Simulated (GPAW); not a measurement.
## Near-edge structure at the Zn K edge of Al2ZnSe4 (I-4)

What does one-electron theory with a core hole give for the Zn K edge of Al2ZnSe4 (I-4)?

Main program and level: GPAW 26.7.0; X-ray absorption from dipole matrix elements to empty bands, plane-wave PAW LDA.

This is a report of a sequence of runs, with most program output left out.

## (1) The starting structure

The structure is tetragonal, space group I-4 (No. 82). The conventional cell has a = 5.503 Å, b = 5.503 Å, c = 10.900 Å, α = 90.00°, β = 90.00°, γ = 90.00°. Nearest to Se lie 2 Al at 2.38 Å and 1 Zn at 2.44 Å. Nearest to Zn lie 4 Se at 2.44 Å. Nearest to Al lie 4 Se at 2.38 Å. Nearest to Al lie 4 Se at 2.38 Å. Farther neighbours and most contacts between anions are not listed.

Coordinates:

```cif
data_structure
_symmetry_space_group_name_H-M 'P 1'
_symmetry_Int_Tables_number 1
_cell_length_a 6.6966
_cell_length_b 6.6966
_cell_length_c 6.6966
_cell_angle_alpha 131.479
_cell_angle_beta 131.479
_cell_angle_gamma 71.052
_cell_volume 165.04
loop_
_atom_site_label
_atom_site_type_symbol
_atom_site_fract_x
_atom_site_fract_y
_atom_site_fract_z
_atom_site_occupancy
Se1 Se 0.13000 0.62000 0.01000 1
Se2 Se 0.88000 0.87000 0.49000 1
Se3 Se 0.61000 0.12000 0.99000 1
Se4 Se 0.38000 0.39000 0.51000 1
Zn5 Zn 0.00000 0.00000 0.00000 1
Al6 Al 0.50000 0.50000 0.00000 1
Al7 Al 0.75000 0.25000 0.50000 1
```

## (2) Ground state of the crystal

A plain self-consistent run shows whether there is a gap, which decides the set-up of the core-hole run.

File scf.py:

```python
import numpy as np
from ase import Atoms
from ase.parallel import parprint, paropen
from gpaw import GPAW, PW, FermiDirac, Mixer, MixerDif, setup_paths
from gpaw.test import gen
setup_paths.insert(0, '.')
gen('Zn', name='nch1s', xcname='LDA', corehole=(1, 0, 0), write_xml=True)
from gpaw.mpi import world
world.barrier()

atoms = Atoms('Se4ZnAl2',
    cell=[[-2.7515, 2.7515, 5.45],
     [2.7515, -2.7515, 5.45],
     [2.7515, 2.7515, -5.45]],
    scaled_positions=[[0.13, 0.62, 0.01],
     [0.88, 0.87, 0.49],
     [0.61, 0.12, 0.99],
     [0.38, 0.39, 0.51],
     [0, 0, 0],
     [0.5, 0.5, 0],
     [0.75, 0.25, 0.5]],
    pbc=True)
atoms.calc = calc = GPAW(legacy_gpaw=True, mode=PW(430, force_complex_dtype=True), xc='LDA', setups={4: 'nch1s'},
    kpts={'size': (6, 6, 6), 'gamma': True}, occupations=FermiDirac(0.05),
    charge=0, mixer=Mixer(0.1, 5, 50), maxiter=150,
    convergence={'density': 0.0001, 'eigenstates': 1e-6}, txt='scf.txt')
energy = atoms.get_potential_energy() + calc.get_reference_energy()
ef = calc.get_fermi_level()
out = dict(energy=energy, fermi=ef, forces=atoms.get_forces().tolist())
parprint(f'all-electron energy {energy:.4f} eV, Fermi level {ef:.4f} eV')
ev = np.array([[calc.get_eigenvalues(k, s) for k in range(len(calc.get_ibz_k_points()))] for s in range(calc.get_number_of_spins())])
out['homo'], out['lumo'], out['counts'] = ev[ev < ef].max(), ev[ev > ef].min(), sorted(set((ev < ef).sum((0, 2)).tolist()))
out['filled'] = (ev[:, 0] < ef).sum(1).tolist()
import json
with paropen('out.json', 'w') as f:
    json.dump(out, f)
```

The run is started by

```
$ OMP_NUM_THREADS=1 mpirun -n 4 gpaw python scf.py
```

Wall time 62 s (4 MPI ranks of Arm Neoverse N1, shared host); peak memory 0.24 GiB; 4.1 min of CPU time.

The mesh shows a gap of 2.19 eV, so the hole is first treated in a charged cell, without the excited electron.

## (3) Spectrum without a core hole, Zn atom 5

This cheap baseline ignores the attraction of the hole: it shows the absorber's empty states as they are in the ground state. The data set with a hole of occupation 0 only carries the core orbital.

The absorber has 4 Se at 2.44 Å (tetrahedral, site symmetry -4).

File xas.py:

```python
import numpy as np
from ase import Atoms
from ase.parallel import parprint, paropen
from gpaw import GPAW, PW, FermiDirac, Mixer, MixerDif, setup_paths
from gpaw.test import gen
setup_paths.insert(0, '.')
gen('Zn', name='nch1s', xcname='LDA', corehole=(1, 0, 0), write_xml=True)
from gpaw.mpi import world
world.barrier()

atoms = Atoms('Se4ZnAl2',
    cell=[[-2.7515, 2.7515, 5.45],
     [2.7515, -2.7515, 5.45],
     [2.7515, 2.7515, -5.45]],
    scaled_positions=[[0.13, 0.62, 0.01],
     [0.88, 0.87, 0.49],
     [0.61, 0.12, 0.99],
     [0.38, 0.39, 0.51],
     [0, 0, 0],
     [0.5, 0.5, 0],
     [0.75, 0.25, 0.5]],
    pbc=True)
atoms.calc = calc = GPAW(legacy_gpaw=True, mode=PW(430, force_complex_dtype=True), xc='LDA', setups={4: 'nch1s'},
    kpts={'size': (6, 6, 6), 'gamma': True}, occupations=FermiDirac(0.02),
    charge=0, mixer=Mixer(0.1, 5, 50), maxiter=150,
    convergence={'density': 0.0001, 'eigenstates': 1e-6}, txt='scf.txt')
energy = atoms.get_potential_energy() + calc.get_reference_energy()
ef = calc.get_fermi_level()
out = dict(energy=energy, fermi=ef, forces=atoms.get_forces().tolist())
parprint(f'all-electron energy {energy:.4f} eV, Fermi level {ef:.4f} eV')
ev = np.array([[calc.get_eigenvalues(k, s) for k in range(len(calc.get_ibz_k_points()))] for s in range(calc.get_number_of_spins())])
out['homo'], out['lumo'], out['counts'] = ev[ev < ef].max(), ev[ev > ef].min(), sorted(set((ev < ef).sum((0, 2)).tolist()))
out['filled'] = (ev[:, 0] < ef).sum(1).tolist()

from ase.units import Ha
from gpaw.xas import dipole_matrix_elements
nb = int(calc.get_number_of_electrons() / 2) + 101
top, nb = nb, nb + 8 + nb // 12
nscf = calc.fixed_density(kpts={'size': (5, 5, 5), 'gamma': True}, nbands=nb,
    convergence={'bands': top, 'eigenstates': 5e-3}, maxiter=60, txt='nscf.txt')
cell = atoms.cell.array
ops = [cell.T @ U.T @ np.linalg.inv(cell.T) for U in nscf.wfs.kd.symmetry.op_scc]
filled = [21]  # bands filled in the ground state, by spin
E = np.arange(-25, 34, 0.1)
fwhm = np.interp(E, [4, 25], [1.67, 3.5])
Y, X, zero, highest = 0, 0, 1e9, 1e9
for spin in range(nscf.get_number_of_spins()):
    wfs = nscf.wfs
    mine = wfs.bd.get_slice()  # this rank's bands
    A = dipole_matrix_elements(wfs.setups[4])
    eps = np.zeros((wfs.kd.nibzkpts, nb))
    d = np.zeros((3, A.shape[1], wfs.kd.nibzkpts, nb), complex)
    for kpt in wfs.kpt_u:
        if kpt.s == spin and 4 in kpt.P_ani:
            eps[kpt.k, mine] = kpt.eps_n * Ha
            d[:, :, kpt.k, mine] = (kpt.weight * wfs.nspins / 2) ** 0.5 * np.inner(A, kpt.P_ani[4])
    world.sum(eps)
    world.sum(d)
    T = np.einsum('amkn,bmkn->abkn', d, d.conj()).real
    T = sum(np.einsum('ai,ijkn,bj->abkn', R, T, R) for R in ops) / len(ops)
    empty = np.ones_like(eps, bool) & (np.arange(nb) >= filled[spin])
    zero, highest = min(zero, eps[empty].min()), min(highest, eps[:, top - 1].min())
    lines = [(eps, T, empty)] if spin == 0 else lines + [(eps, T, empty)]
for eps, T, empty in lines:
    f = np.einsum('aakn->akn', T).reshape(3, -1)
    x = eps.ravel() - zero
    w = np.interp(x, E, fwhm) / 2.35482
    g = np.exp(-0.5 * ((E[:, None] - x) / w) ** 2) / (w * (2 * np.pi) ** 0.5)
    Y = Y + (f * empty.ravel()) @ g.T
    X = X + (f * ~empty.ravel()) @ g.T
out.update(E=E.round(2).tolist(), xas=Y.tolist(), xes=X.tolist(), zero=zero, valid=highest - zero, nk=len(eps), nb=nb)
for i in range(0, len(E), 10):
    parprint(f'{E[i]:7.2f}', *(f'{v:10.3e}' for v in Y[:, i]))
import json
with paropen('out.json', 'w') as f:
    json.dump(out, f)
```

The run is started by

```
$ OMP_NUM_THREADS=1 mpirun -n 4 gpaw python xas.py
```

Elapsed: 2.6 min, on 4 MPI ranks; peak memory 0.35 GiB; 10 min of CPU time.

The Zn K spectrum, Zn atom 5, no core hole (energy from the lowest empty level; intensity scaled to a mean of 1 over the first 20 eV; polarised curves are means over the symmetry-equivalent atoms):

```
E (eV)  isotropic  ε ⊥ c  ε ∥ c
  -2.0       0.00   0.00   0.00
  -1.5       0.00   0.00   0.00
  -1.0       0.00   0.00   0.00
  -0.5       0.02   0.01   0.03
   0.0       0.06   0.05   0.09
   0.5       0.16   0.13   0.22
   1.0       0.30   0.25   0.40
   1.5       0.42   0.36   0.53
   2.0       0.48   0.43   0.59
   2.5       0.55   0.50   0.63
   3.0       0.71   0.69   0.74
   3.5       1.00   1.04   0.93
   4.0       1.35   1.46   1.14
   4.5       1.61   1.77   1.31
   5.0       1.69   1.83   1.41
   5.5       1.57   1.64   1.43
   6.0       1.36   1.37   1.35
   6.5       1.16   1.13   1.22
   7.0       1.02   0.96   1.14
   7.5       0.96   0.86   1.15
   8.0       0.97   0.84   1.21
   8.5       1.01   0.89   1.24
   9.0       1.05   0.97   1.21
   9.5       1.08   1.04   1.14
  10.0       1.08   1.08   1.08
  10.5       1.07   1.09   1.04
  11.0       1.08   1.11   1.02
  11.5       1.10   1.14   1.02
  12.0       1.13   1.18   1.05
  12.5       1.16   1.20   1.07
  13.0       1.16   1.19   1.08
  13.5       1.13   1.16   1.08
  14.0       1.08   1.10   1.05
  14.5       1.03   1.04   1.01
  15.0       0.98   0.98   0.98
  15.5       0.95   0.95   0.95
  16.0       0.94   0.94   0.93
  16.5       0.94   0.95   0.93
  17.0       0.96   0.97   0.94
  17.5       0.98   1.00   0.95
  18.0       1.00   1.01   0.98
  18.5       1.01   1.02   1.01
  19.0       1.02   1.02   1.03
  19.5       1.02   1.01   1.04
  20.0       1.01   1.00   1.03
  20.5       0.99   0.98   1.01
  21.0       0.97   0.96   0.99
  21.5       0.95   0.94   0.97
  22.0       0.93   0.91   0.95
  22.5       0.90   0.89   0.93
  23.0       0.89   0.88   0.91
  23.5       0.88   0.87   0.89
  24.0       0.87   0.86   0.87
  24.5       0.86   0.87   0.86
  25.0       0.86   0.87   0.85
  25.5       0.86   0.87   0.84
  26.0       0.87   0.88   0.84
  26.5       0.87   0.88   0.84
  27.0       0.88   0.89   0.85
  27.5       0.88   0.89   0.86
  28.0       0.88   0.89   0.87
  28.5       0.88   0.88   0.88
  29.0       0.88   0.87   0.89
  29.5       0.87   0.86   0.90
  30.0       0.87   0.85   0.91
  30.5       0.86   0.84   0.91
  31.0       0.85   0.83   0.90
  31.5       0.84   0.81   0.89
```

Main maxima below 30 eV (height): 5.0 eV (1.69), 12.8 eV (1.16) and 19.2 eV (1.02). A K edge sees empty p states on the absorber.

The same matrix elements for filled bands give the Zn K emission of Zn atom 5 (ground-state approximation; energy from the lowest empty level, largest value 1):

```
E (eV)  emission
-24.00      0.00
-23.25      0.00
-22.50      0.00
-21.75      0.00
-21.00      0.00
-20.25      0.00
-19.50      0.00
-18.75      0.00
-18.00      0.00
-17.25      0.00
-16.50      0.00
-15.75      0.02
-15.00      0.09
-14.25      0.13
-13.50      0.07
-12.75      0.02
-12.00      0.00
-11.25      0.00
-10.50      0.00
 -9.75      0.00
 -9.00      0.02
 -8.25      0.05
 -7.50      0.08
 -6.75      0.13
 -6.00      0.26
 -5.25      0.52
 -4.50      0.81
 -3.75      1.00
 -3.00      0.82
 -2.25      0.40
 -1.50      0.10
 -0.75      0.01
  0.00      0.00
  0.75      0.00
  1.50      0.00
  2.25      0.00
  3.00      0.00
```

Emission maxima: -14.2 eV (0.13) and -3.6 eV (1.00).

## (4) Reference energy of the supercell

The photon energy needs a difference of total energies, so the cell and mesh of the coming hole run are first run without a hole.

Changes to scf.py since step 2:

```diff
@@ -10,16 +10,23 @@
 
-atoms = Atoms('Se4ZnAl2',
+atoms = Atoms('Se8Zn2Al4',
     cell=[[-2.7515, 2.7515, 5.45],
      [2.7515, -2.7515, 5.45],
-     [2.7515, 2.7515, -5.45]],
-    scaled_positions=[[0.13, 0.62, 0.01],
-     [0.88, 0.87, 0.49],
-     [0.61, 0.12, 0.99],
-     [0.38, 0.39, 0.51],
+     [5.503, 5.503, 0]],
+    scaled_positions=[[0.125, 0.615, 0.005],
+     [0.625, 0.115, 0.505],
+     [0.635, 0.625, 0.245],
+     [0.135, 0.125, 0.745],
+     [0.115, 0.625, 0.495],
+     [0.615, 0.125, 0.995],
+     [0.125, 0.135, 0.255],
+     [0.625, 0.635, 0.755],
      [0, 0, 0],
+     [0.5, 0.5, 0.5],
      [0.5, 0.5, 0],
-     [0.75, 0.25, 0.5]],
+     [0, 0, 0.5],
+     [0.5, 0, 0.25],
+     [0, 0.5, 0.75]],
     pbc=True)
-atoms.calc = calc = GPAW(legacy_gpaw=True, mode=PW(430, force_complex_dtype=True), xc='LDA', setups={4: 'nch1s'},
-    kpts={'size': (6, 6, 6), 'gamma': True}, occupations=FermiDirac(0.05),
+atoms.calc = calc = GPAW(legacy_gpaw=True, mode=PW(430, force_complex_dtype=True), xc='LDA', setups={8: 'nch1s'},
+    kpts={'size': (3, 3, 3), 'gamma': True}, occupations=FermiDirac(0.02),
     charge=0, mixer=Mixer(0.1, 5, 50), maxiter=150,
```

The run is started by

```
$ OMP_NUM_THREADS=1 mpirun -n 4 gpaw python scf.py
```

Run time: 50 s. Hardware: 4 MPI ranks; peak memory 0.26 GiB.

Reference energy: -652091.856 eV with the cores included.

## (5) Spectrum with FCH, Zn atom 5

The holes are 6.7 Å apart. In GPAW the data set carries the hole's charge, so charge=0 means a charged cell and charge=-1 a neutral one. The excited electron is left out and a uniform background balances the charge. After the field has converged, empty bands are computed with the density fixed and the dipole matrix elements are summed.

Changes to xas.py since step 3:

```diff
@@ -6,3 +6,3 @@
 setup_paths.insert(0, '.')
-gen('Zn', name='nch1s', xcname='LDA', corehole=(1, 0, 0), write_xml=True)
+gen('Zn', name='fch1s', xcname='LDA', corehole=(1, 0, 1), write_xml=True)
 from gpaw.mpi import world
@@ -10,16 +10,23 @@
 
-atoms = Atoms('Se4ZnAl2',
+atoms = Atoms('Se8Zn2Al4',
     cell=[[-2.7515, 2.7515, 5.45],
      [2.7515, -2.7515, 5.45],
-     [2.7515, 2.7515, -5.45]],
-    scaled_positions=[[0.13, 0.62, 0.01],
-     [0.88, 0.87, 0.49],
-     [0.61, 0.12, 0.99],
-     [0.38, 0.39, 0.51],
+     [5.503, 5.503, 0]],
+    scaled_positions=[[0.125, 0.615, 0.005],
+     [0.625, 0.115, 0.505],
+     [0.635, 0.625, 0.245],
+     [0.135, 0.125, 0.745],
+     [0.115, 0.625, 0.495],
+     [0.615, 0.125, 0.995],
+     [0.125, 0.135, 0.255],
+     [0.625, 0.635, 0.755],
      [0, 0, 0],
+     [0.5, 0.5, 0.5],
      [0.5, 0.5, 0],
-     [0.75, 0.25, 0.5]],
+     [0, 0, 0.5],
+     [0.5, 0, 0.25],
+     [0, 0.5, 0.75]],
     pbc=True)
-atoms.calc = calc = GPAW(legacy_gpaw=True, mode=PW(430, force_complex_dtype=True), xc='LDA', setups={4: 'nch1s'},
-    kpts={'size': (6, 6, 6), 'gamma': True}, occupations=FermiDirac(0.02),
+atoms.calc = calc = GPAW(legacy_gpaw=True, mode=PW(430, force_complex_dtype=True), xc='LDA', setups={8: 'fch1s'},
+    kpts={'size': (3, 3, 3), 'gamma': True}, occupations=FermiDirac(0.02),
     charge=0, mixer=Mixer(0.1, 5, 50), maxiter=150,
@@ -36,5 +43,5 @@
 from gpaw.xas import dipole_matrix_elements
-nb = int(calc.get_number_of_electrons() / 2) + 101
+nb = int(calc.get_number_of_electrons() / 2) + 199
 top, nb = nb, nb + 8 + nb // 12
-nscf = calc.fixed_density(kpts={'size': (5, 5, 5), 'gamma': True}, nbands=nb,
+nscf = calc.fixed_density(kpts={'size': (3, 3, 3), 'gamma': True}, nbands=nb,
     convergence={'bands': top, 'eigenstates': 5e-3}, maxiter=60, txt='nscf.txt')
@@ -42,4 +49,4 @@
 ops = [cell.T @ U.T @ np.linalg.inv(cell.T) for U in nscf.wfs.kd.symmetry.op_scc]
-filled = [21]  # bands filled in the ground state, by spin
-E = np.arange(-25, 34, 0.1)
+filled = [42]  # bands filled in the ground state, by spin
+E = np.arange(-6, 34, 0.1)
 fwhm = np.interp(E, [4, 25], [1.67, 3.5])
@@ -49,3 +56,3 @@
     mine = wfs.bd.get_slice()  # this rank's bands
-    A = dipole_matrix_elements(wfs.setups[4])
+    A = dipole_matrix_elements(wfs.setups[8])
     eps = np.zeros((wfs.kd.nibzkpts, nb))
@@ -53,5 +60,5 @@
     for kpt in wfs.kpt_u:
-        if kpt.s == spin and 4 in kpt.P_ani:
+        if kpt.s == spin and 8 in kpt.P_ani:
             eps[kpt.k, mine] = kpt.eps_n * Ha
-            d[:, :, kpt.k, mine] = (kpt.weight * wfs.nspins / 2) ** 0.5 * np.inner(A, kpt.P_ani[4])
+            d[:, :, kpt.k, mine] = (kpt.weight * wfs.nspins / 2) ** 0.5 * np.inner(A, kpt.P_ani[8])
     world.sum(eps)
```

The run is started by

```
$ OMP_NUM_THREADS=1 mpirun -n 4 gpaw python xas.py
```

The job ended after 4.4 min (4 MPI ranks; peak memory 0.4 GiB; 18 min of CPU time).

The Zn K spectrum, Zn atom 5, full core hole (charged cell) (energy from the lowest empty level; intensity scaled to a mean of 1 over the first 20 eV; polarised curves are means over the symmetry-equivalent atoms):

```
E (eV)  isotropic  ε ⊥ c  ε ∥ c
  -2.0       0.00   0.00   0.00
  -1.5       0.00   0.00   0.00
  -1.0       0.00   0.00   0.01
  -0.5       0.02   0.01   0.04
   0.0       0.07   0.03   0.14
   0.5       0.18   0.11   0.31
   1.0       0.38   0.30   0.53
   1.5       0.66   0.59   0.78
   2.0       0.93   0.88   1.03
   2.5       1.15   1.10   1.24
   3.0       1.34   1.32   1.37
   3.5       1.60   1.68   1.43
   4.0       1.88   2.07   1.51
   4.5       2.01   2.22   1.59
   5.0       1.88   2.02   1.61
   5.5       1.58   1.61   1.53
   6.0       1.28   1.23   1.39
   6.5       1.07   0.99   1.24
   7.0       0.94   0.84   1.13
   7.5       0.85   0.74   1.06
   8.0       0.80   0.69   1.02
   8.5       0.81   0.71   1.01
   9.0       0.86   0.78   1.02
   9.5       0.94   0.90   1.00
  10.0       1.00   1.02   0.96
  10.5       1.04   1.09   0.92
  11.0       1.06   1.13   0.91
  11.5       1.06   1.13   0.92
  12.0       1.04   1.09   0.94
  12.5       0.99   1.02   0.95
  13.0       0.95   0.95   0.94
  13.5       0.91   0.90   0.91
  14.0       0.88   0.89   0.87
  14.5       0.87   0.89   0.83
  15.0       0.86   0.89   0.81
  15.5       0.86   0.89   0.81
  16.0       0.86   0.87   0.84
  16.5       0.85   0.84   0.86
  17.0       0.84   0.82   0.87
  17.5       0.82   0.80   0.86
  18.0       0.82   0.81   0.84
  18.5       0.82   0.82   0.83
  19.0       0.83   0.84   0.82
  19.5       0.84   0.85   0.83
  20.0       0.86   0.86   0.85
  20.5       0.87   0.87   0.87
  21.0       0.87   0.86   0.89
  21.5       0.86   0.85   0.89
  22.0       0.85   0.83   0.88
  22.5       0.82   0.80   0.85
  23.0       0.78   0.77   0.81
  23.5       0.75   0.74   0.77
  24.0       0.72   0.72   0.73
  24.5       0.71   0.71   0.71
  25.0       0.70   0.71   0.70
  25.5       0.71   0.72   0.69
  26.0       0.73   0.75   0.70
  26.5       0.75   0.77   0.71
  27.0       0.78   0.80   0.74
  27.5       0.80   0.82   0.76
  28.0       0.82   0.83   0.79
  28.5       0.82   0.82   0.82
  29.0       0.82   0.81   0.84
  29.5       0.81   0.78   0.85
  30.0       0.78   0.75   0.84
  30.5       0.76   0.72   0.83
  31.0       0.73   0.70   0.81
  31.5       0.71   0.68   0.78
  32.0       0.69   0.67   0.75
```

Main maxima below 30 eV (height): 4.4 eV (2.01), 11.2 eV (1.06), 21.0 eV (0.87) and 28.6 eV (0.82). 

The hole costs E(hole) − E(ground) = 9667.51 eV, and the lowest empty level of the hole cell on the spectrum's mesh lies at 4.97 eV, which puts the zero at 9672.48 eV. One term is added: -30.82 eV, since the hole is spin-paired here and a spin-polarised one costs that much less in the free atom (computed apart). The photon energy is then 9641.66 eV. The tabulated edge of the element is 9659 eV. The functional and the charged cell's background leave an error in such absolute values: in the free atom LDA prices this hole 19.1 eV below PBE (computed apart), and PBE is itself good to a few eV.

## (6) Excitation energy, Zn atom 5

With the excited electron kept in the cell the system stays neutral, and the energy difference is an excitation energy by itself. In a small cell that electron takes up a good share of the lowest empty band, or all of one, which shifts the value from the true onset.

Changed against the first core-hole run: core hole to XCH, with the smearing that suits a partly filled band.

Changes to scf.py since step 4:

```diff
@@ -6,3 +6,3 @@
 setup_paths.insert(0, '.')
-gen('Zn', name='nch1s', xcname='LDA', corehole=(1, 0, 0), write_xml=True)
+gen('Zn', name='fch1s', xcname='LDA', corehole=(1, 0, 1), write_xml=True)
 from gpaw.mpi import world
@@ -29,5 +29,5 @@
     pbc=True)
-atoms.calc = calc = GPAW(legacy_gpaw=True, mode=PW(430, force_complex_dtype=True), xc='LDA', setups={8: 'nch1s'},
-    kpts={'size': (3, 3, 3), 'gamma': True}, occupations=FermiDirac(0.02),
-    charge=0, mixer=Mixer(0.1, 5, 50), maxiter=150,
+atoms.calc = calc = GPAW(legacy_gpaw=True, mode=PW(430, force_complex_dtype=True), xc='LDA', setups={8: 'fch1s'},
+    kpts={'size': (3, 3, 3), 'gamma': True}, occupations=FermiDirac(0.04),
+    charge=-1, mixer=Mixer(0.1, 5, 50), maxiter=150,
     convergence={'density': 0.0001, 'eigenstates': 1e-6}, txt='scf.txt')
```

The run is started by

```
$ OMP_NUM_THREADS=1 mpirun -n 4 gpaw python scf.py
```

It took 57 s on 4 MPI ranks; peak memory 0.26 GiB; 3.8 min of CPU time.

The total-energy difference is 9673.28 eV. With the free-atom term of -30.82 eV for this edge, the photon energy is 9642.46 eV.

(Part 1 of 2 ends here.)

[Logs are printed without paths, hosts, clocks, repeated set-up lines and the standing remarks that a program may print on its own settings, such as how far it seeks lower states.]

[Hosts, paths, dates, database ids (printed as entryN), source tags and the programs' standing remarks are cut or masked in the printed files.]

[Lists of maxima count a maximum above −3 eV only where it reaches 4 % of the highest in the window and stands out from its surroundings by 2 % of it (1.5 % where it reaches 55 %); shoulders and weaker maxima are passed over, and of the rest the first, up to two pre-edge ones and the few strongest are named.]
